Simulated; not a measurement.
# Optical response of a layer of ZnH2SO (model structure), part 2 of 2

A sheet has no bulk dielectric constant, so the results for ZnH2SO (model structure) are given per area. The structure is a model built here, which may or may not match a known phase.

DFT, PBE, plane-wave PAW, default files, scalar-relativistic, independent-particle optical response without local fields.

So far: The structure; Relaxation.

## 3. Ground state and bands

First the ground state: is it a metal or has it a gap?

This step: DFT, PBE, plane-wave PAW, default files, scalar-relativistic, ground state.

The input, input.yaml:

```yaml
crystal:
  lattice:
    - [3.3802530803, -0.7836385552, 0.0]
    - [0.8913635515, 3.7432354178, 0.0]
    - [0.0, 0.0, 32.5684915521]
  atoms:
    - { symbol: Zn, position: [-0.1651681101, 0.1573493059, 0.3026406045] }
    - { symbol: S, position: [0.7904173487, 0.6515226111, 0.3437098088] }
    - { symbol: O, position: [0.3331851651, 0.1532984694, 0.2711150618] }
    - { symbol: H, position: [0.3335181656, -0.049982884, 0.2534030947] }
    - { symbol: H, position: [1.1511094308, 0.6447504976, 0.3602083239] }
  periodic: [true, true, false]
kpoints:
  mp_grid: { grid: [8, 7, 1] }
  band_path:
    path:
      - [0.0, 0.0, 0.0]
      - [0.0, 0.5, 0.0]
      - [0.49732661, 0.50329167, 0.0]
      - [0.5, 0.5, 0.0]
      - [0.50267339, 0.49670833, 0.0]
      - [0.5, 0.0, 0.0]
      - [0.0, 0.0, 0.0]
    npoints: 10
scf:
  occupations: { method: fermi_dirac, width: 0.05 }
  n_extra_bands: 9
hamiltonian:
  xc: pbe
  pseudopotentials: { kind: paw }
output:
  forces: true
  stress: true
  populations: true
  write_bands: true
```

Launch:

```console
dft run input.yaml --threads 4 --pin off --max-ram 8192MiB --backend cpu --events-out ev --progress --plain --runs-dir out
```

Numbers of over 12 decimals in the logs are rounded to 6 here.

What it wrote:

```text
[...]
Crystal: 5 atoms, lattice volume = 434.841 Å³
Basis set: ecut = 420 eV, 8543 PW (Γ), exchange–correlation on 48×54×450 points (8 copies of the dense FFT grid, shifted against one another)
Bands: 22, of which v1, the nominal top of the filled ones, is band 13 counted from 1 (12 counted from 0)
Symmetry: 1 space group operations
[...]
k-points: 29 of 56 (time reversal used)
[...]
SCF iter   1: F=—  HF=-4821.526330 eV  |F-HF|=—  |Δ(HF+E_count)|=         —  Δρ=9.88e-4  dr2=4.06e-3  ethr=1.77e-3  ⟨swp⟩=9.0  Hψ=4528  notcnv=0  defer=20
[...]
SCF iter  10: F=-4821.527644 eV  HF=-4821.527644 eV  |F-HF|=2.87e-9  |Δ(HF+E_count)|=   5.79e-8  Δρ=5.99e-7  dr2=2.54e-9  ethr=9.87e-11  ⟨swp⟩=8.1  Hψ=3196  notcnv=0
SCF 1 converged in 10 iterations: F = -4821.527644 eV  dr2 = 2.54e-9
[...]
NSCF: frozen V_eff on 61 k-points
SCF converged after 10 iterations
an eigenvalue changed by more than its tolerance at an iteration that met the thresholds in force, so the SCF went on 2 times, its first undamped step at iteration 8: the last check found none over its tolerance
Free energy (F): -4821.527644 eV
[...]
Internal energy: -4821.527644 eV  (E = F + TS)
E sigma→0 (E₀):  -4821.527644 eV
Fermi energy:    -4.325029 eV
[...]
--- Forces (eV/Å), atoms counted from 1 ---
  atom   1  Zn     0.00243282    -0.00179651    -0.00185400
  atom   2  S     -0.01046218     0.00037778    -0.00100027
  atom   3  O      0.00159458     0.00231283     0.00192200
  atom   4  H      0.00002223    -0.00051401     0.00079833
  atom   5  H      0.00641434    -0.00037552     0.00015722
  max |Σ_I F_I| component: 2.33e-5 eV/Å
--- 2D stress c σ (N/m, compression-positive) ---
        0.006721      -0.009331       0.000000
       -0.009331       0.022567       0.000000
        0.000000       0.000000       0.000000
  P = ½ c Tr σ = 0.0146 N/m
--- Band table (eV; the first three rows and the last of 29) ---
  k-point 0: bands = [... 9 lower, -7.6183, -7.1280, -6.3276, -6.0284, -2.7325, -1.2260 (-1.2260°), -0.8995 (-0.8996°), -0.3041, ... 5 higher]
  k-point 1: bands = [... 9 lower, -7.6939, -7.2450, -6.6167, -6.0970, -2.4152, -0.8646 (-0.8646°), -0.5928 (-0.5933°), -0.0435, ... 5 higher]
  k-point 2: bands = [... 9 lower, -8.1530, -7.3359, -6.8813, -6.0928, -1.8318, -0.7449 (-0.7449°), 0.1722 (0.1695°), 0.3491 (0.3482°), ... 5 higher]
  k-point 28: bands = [... 9 lower, -9.9299, -7.7077, -7.5074, -6.8419, -0.4270, 0.4932, 0.9831, 1.3648, ... 5 higher]
  ° read free of the cell's end (the report's vacuum.weakly_bound_levels)
--- Löwdin populations: 5 sites ---
  site symbol       q [e]
     0     Zn     10.6402
     1      S      6.6033
     2      O      7.0041
     3      H      0.5956
     4      H      0.8546
  spilling = 0.011626 (of n_electrons = 26.000000)
```

Wall time 12 s (4 threads of Intel Xeon Platinum 8488C (Sapphire Rapids), shared host); peak memory 0.93 GiB; 47 s of CPU time.

The column dr2 measures how far the density is from self-consistency, as an energy; F and HF (Harris–Foulkes) agree once it is small.

Numbers from this step:

```
free energy                  : -4821.5276 eV
Fermi energy                 : -4.325 eV
gap by band count            : 3.270 eV
electrons                    : 26
symmetry operations          : 1
gap on the k-mesh            : 3.270 eV
gap on the path              : 3.270 eV
least direct gap on the path : 3.296 eV
```

There is a gap, 3.27 eV on the path, so no carriers' term is needed. The cell is left with forces up to 0.01 eV/Å after its relaxation.

Electronic bands along the path, in eV, zero at the Fermi level; v1 is the highest filled band, c1 the lowest empty one:

```tsv
point	v4	v3	v2	v1	c1	c2	c3	c4
Γ	-3.29	-2.80	-2.00	-1.70	1.59	3.10	3.43	4.02
halfway	-3.69	-3.01	-2.52	-1.77	2.35	3.55	4.35	4.62
Y	-4.20	-2.95	-2.65	-1.77	2.94	3.70	4.74	5.80
halfway	-4.76	-3.74	-2.96	-2.28	4.03	5.01	5.27	5.52
H	-5.70	-3.41	-3.19	-2.56	3.84	4.85	5.26	5.72
halfway	-5.70	-3.41	-3.19	-2.56	3.84	4.85	5.26	5.72
C	-5.70	-3.41	-3.19	-2.56	3.84	4.85	5.26	5.72
halfway	-5.70	-3.41	-3.19	-2.56	3.84	4.85	5.26	5.72
H1	-5.70	-3.41	-3.19	-2.56	3.84	4.85	5.26	5.72
halfway	-5.33	-3.10	-2.82	-2.24	3.90	5.13	5.31	5.75
X	-5.31	-2.97	-2.06	-1.68	3.31	4.17	5.50	5.60
halfway	-4.18	-3.21	-2.13	-1.72	2.64	3.53	4.64	4.84
Γ	-3.29	-2.80	-2.00	-1.70	1.59	3.10	3.43	4.02
```

## 4. Spectrum

The spectrum is a sum over vertical transitions between filled and empty bands at the fixed density, so many empty bands are needed.

This step: DFT, PBE, plane-wave PAW, default files, scalar-relativistic, independent-particle optical response without local fields.

input.yaml, the sections that differ from step 3:

```yaml
kpoints:
  mp_grid: { grid: [8, 7, 1] }
scf:
  occupations: { method: fixed }
output:
  optics:
    e_range: [0, 10]
    de: 0.05
    sigma: 0.15
    nscf_kmesh: { grid: [12, 10, 1] }
    bands: { spectra_wanted_up_to: 10 }
# crystal, hamiltonian: as in step 3
```

What it wrote:

```text
[...]
Crystal: 5 atoms, lattice volume = 434.841 Å³
Basis set: ecut = 420 eV, 8543 PW (Γ)
Bands: 18, of which v1, the nominal top of the filled ones, is band 13 counted from 1 (12 counted from 0)
Symmetry: 1 space group operations
[...]
k-points: 29 of 56 (time reversal used)
[...]
SCF iter   1: F=—  HF=-4821.526358 eV  |F-HF|=—  |Δ(HF+E_count)|=         —  Δρ=9.86e-4  dr2=3.92e-3  ethr=1.77e-3  ⟨swp⟩=6.1  Hψ=2850  notcnv=0  defer=75
[...]
SCF iter  11: F=-4821.527785 eV  HF=-4821.527785 eV  |F-HF|=6.46e-11  |Δ(HF+E_count)|=  1.12e-10  Δρ=2.67e-8  dr2=3.02e-12  ethr=1.00e-12  ⟨swp⟩=15.9  Hψ=3155  notcnv=0
SCF 1 converged in 11 iterations: F = -4821.527785 eV  dr2 = 3.02e-12
[...]
output.optics: what the bands over the 43 summed would add to eps1, eps2 and the energy-loss function is held between a lower and an upper bound (10 Lanczos steps). eps1, eps2 and their loss function (loss_summed_bands) are given on every row as the summed bands alone make them. Along an axis, on a row where the two bounds hold the loss function to about 1 % of the greater of itself and 0.5 % of |1/eps|, its cell (loss_completed) is given, with the completed eps1 and eps2 that it is formed of (a cell that is left empty reads nan in the table and null in the record). The two bounds hold it so along every axis on all 201 rows up to 10.000 eV. [rest of the remark cut]
SCF converged after 11 iterations
Free energy (F): -4821.527785 eV
[...]
Internal energy: -4821.527785 eV  (E = F + TS)
E sigma→0 (E₀):  -4821.527785 eV
Fermi energy:    -6.002965 eV
[...]
--- Band table (eV; the first three rows and the last of 29) ---
  k-point 0: bands = [... 9 lower, -7.6183, -7.1280, -6.3275, -6.0284, -2.7323, -1.2257 (-1.2257°), -0.8994 (-0.8995°), -0.3267, ... 1 higher]
  k-point 1: bands = [... 9 lower, -7.6939, -7.2450, -6.6166, -6.0970, -2.4149, -0.8645 (-0.8645°), -0.5931 (-0.5937°), -0.0683, ... 1 higher]
  k-point 2: bands = [... 9 lower, -8.1529, -7.3359, -6.8813, -6.0928, -1.8315, -0.7448 (-0.7448°), 0.1689 (0.1659°), 0.3488, ... 1 higher]
  k-point 28: bands = [... 9 lower, -9.9299, -7.7077, -7.5075, -6.8418, -0.4268, 0.4932, 0.9831, 1.3647, ... 1 higher]
  ° read free of the cell's end (the report's vacuum.weakly_bound_levels)
```

Wall time 51 s (4 threads); peak memory 1.8 GiB.

Read-outs, printed or worked out from the files:

```
static polarisability along x                         : 1.244 Å
onset (0.5 % absorbance, or the direct gap if higher) : 3.432 eV
strongest absorbance peak                             : 7.323 eV
peak absorbance                                       : 10.55 %
least direct gap on the mesh                          : 3.296 eV
bands summed                                          : 43
spectra valid up to                                   : 13.66 eV
program's estimate of the k-sum error in Im epsilon   : 0.08 %
electrons in the f-sum                                : 10.06
```

The absorbance of the free sheet has structure finer than the step of the table below, so its rows give means over 0.5 eV, whole bins alone (the curve runs from 0 to 10 eV). Peaks (eV: height): E ∥ x 5.50: 10.4, 7.30: 10.5, 7.90: 8.65; E ∥ y 5.85: 7.63, 7.85: 8.33, 9.80: 9.62.

The absorbance of the free sheet by photon energy; means over each step:

```tsv
photon energy (eV)	E ∥ x (%)	E ∥ y (%)
2.5	0	0
3.0	0.0251	0.0293
3.5	0.528	0.845
4.0	0.670	1.61
4.5	1.29	2.20
5.0	2.88	5.99
5.5	9.12	7.11
6.0	7.63	6.76
6.5	6.38	6.59
7.0	7.67	6.39
7.5	8.96	6.85
8.0	8.11	7.06
8.5	7.76	5.75
9.0	7.09	5.90
9.5	7.13	7.49
```

The Im polarisability per area has structure finer than the step of the table below, so its rows give means over 0.25 eV, whole bins alone (the curve runs from 0 to 10 eV). Peaks (eV: height): E ∥ x 5.450: 3.37, 7.300: 2.54; E ∥ y 5.100: 2.32, 7.850: 1.82, 9.800: 1.71.

The Im polarisability per area by photon energy; means over each step:

```tsv
photon energy (eV)	E ∥ x (Å)	E ∥ y (Å)
2.75	0	0
3.00	0.00304	0.00354
3.25	0.0938	0.111
3.50	0.252	0.371
3.75	0.291	0.622
4.00	0.261	0.641
4.25	0.284	0.643
4.50	0.481	0.739
4.75	0.553	1.23
5.00	0.803	2.14
5.25	2.06	2.26
5.50	3.17	2.18
5.75	2.51	2.19
6.00	2.17	1.91
6.25	1.91	1.61
6.50	1.63	1.78
6.75	1.50	1.58
7.00	1.80	1.50
7.25	2.41	1.59
7.50	2.10	1.50
7.75	1.67	1.69
8.00	1.78	1.53
8.25	1.65	1.17
8.50	1.58	1.16
8.75	1.41	1.01
9.00	1.34	1.10
9.25	1.25	1.18
9.50	1.26	1.31
9.75	1.35	1.60
```

Re polarisability per area against photon energy:

```tsv
photon energy (eV)	E ∥ x (Å)	E ∥ y (Å)
0.00	1.24	1.25
0.25	1.25	1.25
0.50	1.25	1.26
0.75	1.26	1.27
1.00	1.27	1.28
1.25	1.29	1.30
1.50	1.31	1.32
1.75	1.33	1.36
2.00	1.37	1.39
2.25	1.41	1.44
2.50	1.46	1.50
2.75	1.52	1.59
3.00	1.62	1.72
3.25	1.80	1.96
3.50	1.80	2.08
3.75	1.77	1.98
4.00	1.84	1.90
4.25	2.05	1.99
4.50	2.22	2.24
4.75	2.36	2.66
5.00	2.89	2.30
5.25	3.48	1.54
5.50	1.76	1.17
5.75	1.02	0.939
6.00	0.664	0.401
6.25	0.708	0.631
6.50	0.506	0.536
6.75	0.932	0.325
7.00	1.12	0.470
7.25	0.810	0.334
7.50	-0.103	0.308
7.75	0.276	0.333
8.00	0.0127	-0.279
8.25	0.0308	-0.0241
8.50	-0.124	-0.0648
8.75	-0.109	0.0733
9.00	-0.0958	0.228
9.25	-0.0515	0.211
9.50	0.0238	0.228
9.75	0.0689	0.0920
10.00	0.0145	-0.454
```

## 5. Static response with local fields

A static field by perturbation theory: the induced potential is included, and the Born charges come with it.

This step: DFT, PBE, plane-wave PAW, default files, scalar-relativistic, static field response by perturbation theory with local fields.

Changes to input.yaml since step 4:

```diff
@@ -19,8 +19,2 @@
   pseudopotentials: { kind: paw }
-output:
-  optics:
-    e_range: [0, 10]
-    de: 0.05
-    sigma: 0.15
-    nscf_kmesh: { grid: [12, 10, 1] }
-    bands: { spectra_wanted_up_to: 10 }
+dielectric: {}
```

What it wrote:

```text
[...]
Crystal: 5 atoms, lattice volume = 434.841 Å³
Basis set: ecut = 420 eV, 8543 PW (Γ), exchange–correlation on 48×54×450 points (8 copies of the dense FFT grid, shifted against one another)
Bands: 18, of which v1, the nominal top of the filled ones, is band 13 counted from 1 (12 counted from 0)
Symmetry: 1 space group operations
k-points: 29 of 56 (time reversal used)
[...]
SCF iter   1: F=—  HF=-4821.526226 eV  |F-HF|=—  |Δ(HF+E_count)|=         —  Δρ=9.86e-4  dr2=3.92e-3  ethr=1.77e-3  ⟨swp⟩=6.1  Hψ=2850  notcnv=0  defer=75
[...]
SCF iter  10: F=-4821.527644 eV  HF=-4821.527644 eV  |F-HF|=1.49e-10  |Δ(HF+E_count)|=  9.00e-10  Δρ=9.53e-8  dr2=3.29e-11  ethr=1.00e-12  ⟨swp⟩=14.8  Hψ=3427  notcnv=0
SCF 1 converged in 10 iterations: F = -4821.527644 eV  dr2 = 3.29e-11
[...]
DFPT response loops at Γ: preconditioner auto → none (the input reference at scf.mixing.eps_inf says where Resta's filter doesn't serve); β = 0.50; Broyden in place of MSR1
── the response to a field inside a basis, on 8×8×1 k-points: an SCF that follows is theirs, and a resumed run solves both again ──
Bands: 14, of which v1, the nominal top of the filled ones, is band 13 counted from 1 (12 counted from 0)
k-points: 32 of 64 (time reversal used)
[...]
Eigensolver: Dense (32 Hₖ)
SCF iter   1: F=—  HF=-4821.528169 eV  |F-HF|=—  |Δ(HF+E_count)|=         —  Δρ=1.19e-4  dr2=1.50e-5  ethr=1.00e-1
[...]
SCF iter   4: F=-4821.528173 eV  HF=-4821.528173 eV  |F-HF|=3.55e-9  |Δ(HF+E_count)|=   6.54e-7  Δρ=2.34e-6  dr2=1.66e-8  ethr=1.01e-8
SCF 1 converged in 4 iterations: F = -4821.528173 eV  dr2 = 1.66e-8
[...]
SCF converged after 10 iterations
Free energy (F): -4821.527644 eV
[...]
Internal energy: -4821.527644 eV  (E = F + TS)
E sigma→0 (E₀):  -4821.527644 eV
Fermi energy:    -6.002964 eV
[...]
--- Band table (eV; the first three rows and the last of 29) ---
  k-point 0: bands = [... 9 lower, -7.6183, -7.1280, -6.3276, -6.0284, -2.7325, -1.2260 (-1.2260°), -0.8994 (-0.8996°), -0.3040, ... 1 higher]
  k-point 1: bands = [... 9 lower, -7.6939, -7.2450, -6.6166, -6.0970, -2.4152, -0.8646 (-0.8646°), -0.5927 (-0.5932°), -0.0433, ... 1 higher]
  k-point 2: bands = [... 9 lower, -8.1529, -7.3359, -6.8813, -6.0928, -1.8318, -0.7449 (-0.7449°), 0.1722 (0.1695°), 0.3492, ... 1 higher]
  k-point 28: bands = [... 9 lower, -9.9299, -7.7077, -7.5075, -6.8419, -0.4269, 0.4932, 0.9832, 1.3648, ... 1 higher]
  ° read free of the cell's end (the report's vacuum.weakly_bound_levels)
--- Dielectric response (ions clamped): 3 representative field directions + reference, inside a basis on a mesh of 64 k-points (Σ response iterations 21) ---
  ε∞ (high-frequency dielectric tensor):
        1.427460     0.003069    -0.004576
        0.003069     1.433408    -0.001257
       -0.004576    -0.001257     1.110012
  α∞ (the layer's polarisability for a field applied outside it; Å, Gaussian; ε∞ is over the cell's 32.568 Å):
        1.107855     0.007953    -0.011861
        0.007953     1.123273    -0.003259
       -0.011861    -0.003259     0.285121
  Born effective charges Z* (e; rows j = field, columns β = displacement):
    site 0:
         2.06484    0.03213    0.05012
         0.03288    2.15484    0.03761
        -0.00473    0.00510    0.47055
    site 1:
        -1.17645   -0.05563   -0.13263
        -0.06110   -1.36928    0.03958
         0.00804    0.01273   -0.21576
    site 2:
        -1.82718    0.18544    0.00682
         0.18765   -1.03181    0.08097
         0.01950    0.03709   -0.47789
    site 3:
         0.20139    0.01033   -0.02589
         0.00742    0.21050   -0.14039
        -0.01241   -0.06008    0.16925
    site 4:
         0.73740   -0.17227    0.10159
        -0.16684    0.03575   -0.01777
        -0.01039    0.00515    0.05385
  Z* charge neutrality: 8.777e-3 e pre-enforcement
  solved inside a basis spanned on kpoints, on 8×8×1 k-points, its susceptibility summed on 12×10×1: ε∞ is read to err by 2.8e-3, Z* by 2.4e-2 e (field_mesh: kpoints solves on kpoints); Z* is corrected for what the basis lacks
```

Run time: 38 s. Hardware: 4 threads; peak memory 1.7 GiB.

Read-outs, printed or worked out from the files:

```
static polarisability along x : 1.108 Å
```

Polarisability per area with local fields (Å):

```
 1.11  0.01 -0.01
 0.01  1.12  0.00
-0.01  0.00  0.29
```

Diagonal elements. Born, by row:

```tsv
atom	Z*xx (e)	Z*yy (e)	Z*zz (e)
Zn1	2.065	2.155	0.471
S2	-1.176	-1.369	-0.216
O3	-1.827	-1.032	-0.478
H4	0.201	0.21	0.169
H5	0.737	0.036	0.054
```

The principal values of the polarisability per area with local fields are 0.28, 1.10 and 1.13 Å.

## 6. Outcome

```json
{
  "gap on the path": "3.27 eV",
  "least direct gap on the path": "3.30 eV",
  "static polarisability along x": "1.24 Å",
  "onset (0.5 % absorbance, or the direct gap if higher)": "3.43 eV",
  "strongest absorbance peak": "7.32 eV",
  "peak absorbance": "10.6 %",
  "static polarisability along x (static response with local fields)": "1.11 Å"
}
```

What this shows: At this level (PBE, independent particles) the ZnH2SO sheet has a static in-plane polarisability of 1.24 Å (1.11 Å with local fields) and absorbs 0.0 % of green light at normal incidence (E ∥ x). The gap on the path, 3.27 eV, is indirect by a hair: the least direct gap lies 25 meV higher. In the base run the highest peak of the absorbance is 10.6 % of normally incident light, at 7.32 eV (E ∥ x, up to 10 eV). With local fields and the functional's kernel the static response is 1.11 against 1.24 for independent particles (-11 %). In the base spectrum excitons and phonon-assisted transitions are missing, and so are local fields; PBE gaps are as a rule too small, which pulls the onset down and the polarisability up. In the base run ε includes the program's bounded estimate of what the bands above those summed add. In the base run the cell is 32.6 Å high, and the in-plane polarisability is (ε − 1) times that height over 4π; a run in another cell uses its own height.

[Logs are printed without paths, hosts, clocks, repeated set-up lines and the standing remarks that a program may print on its own settings, such as how far it seeks lower states.]

[Hosts, paths, dates, database ids (printed as entryN), source tags and the programs' standing remarks are cut or masked in the printed files.]
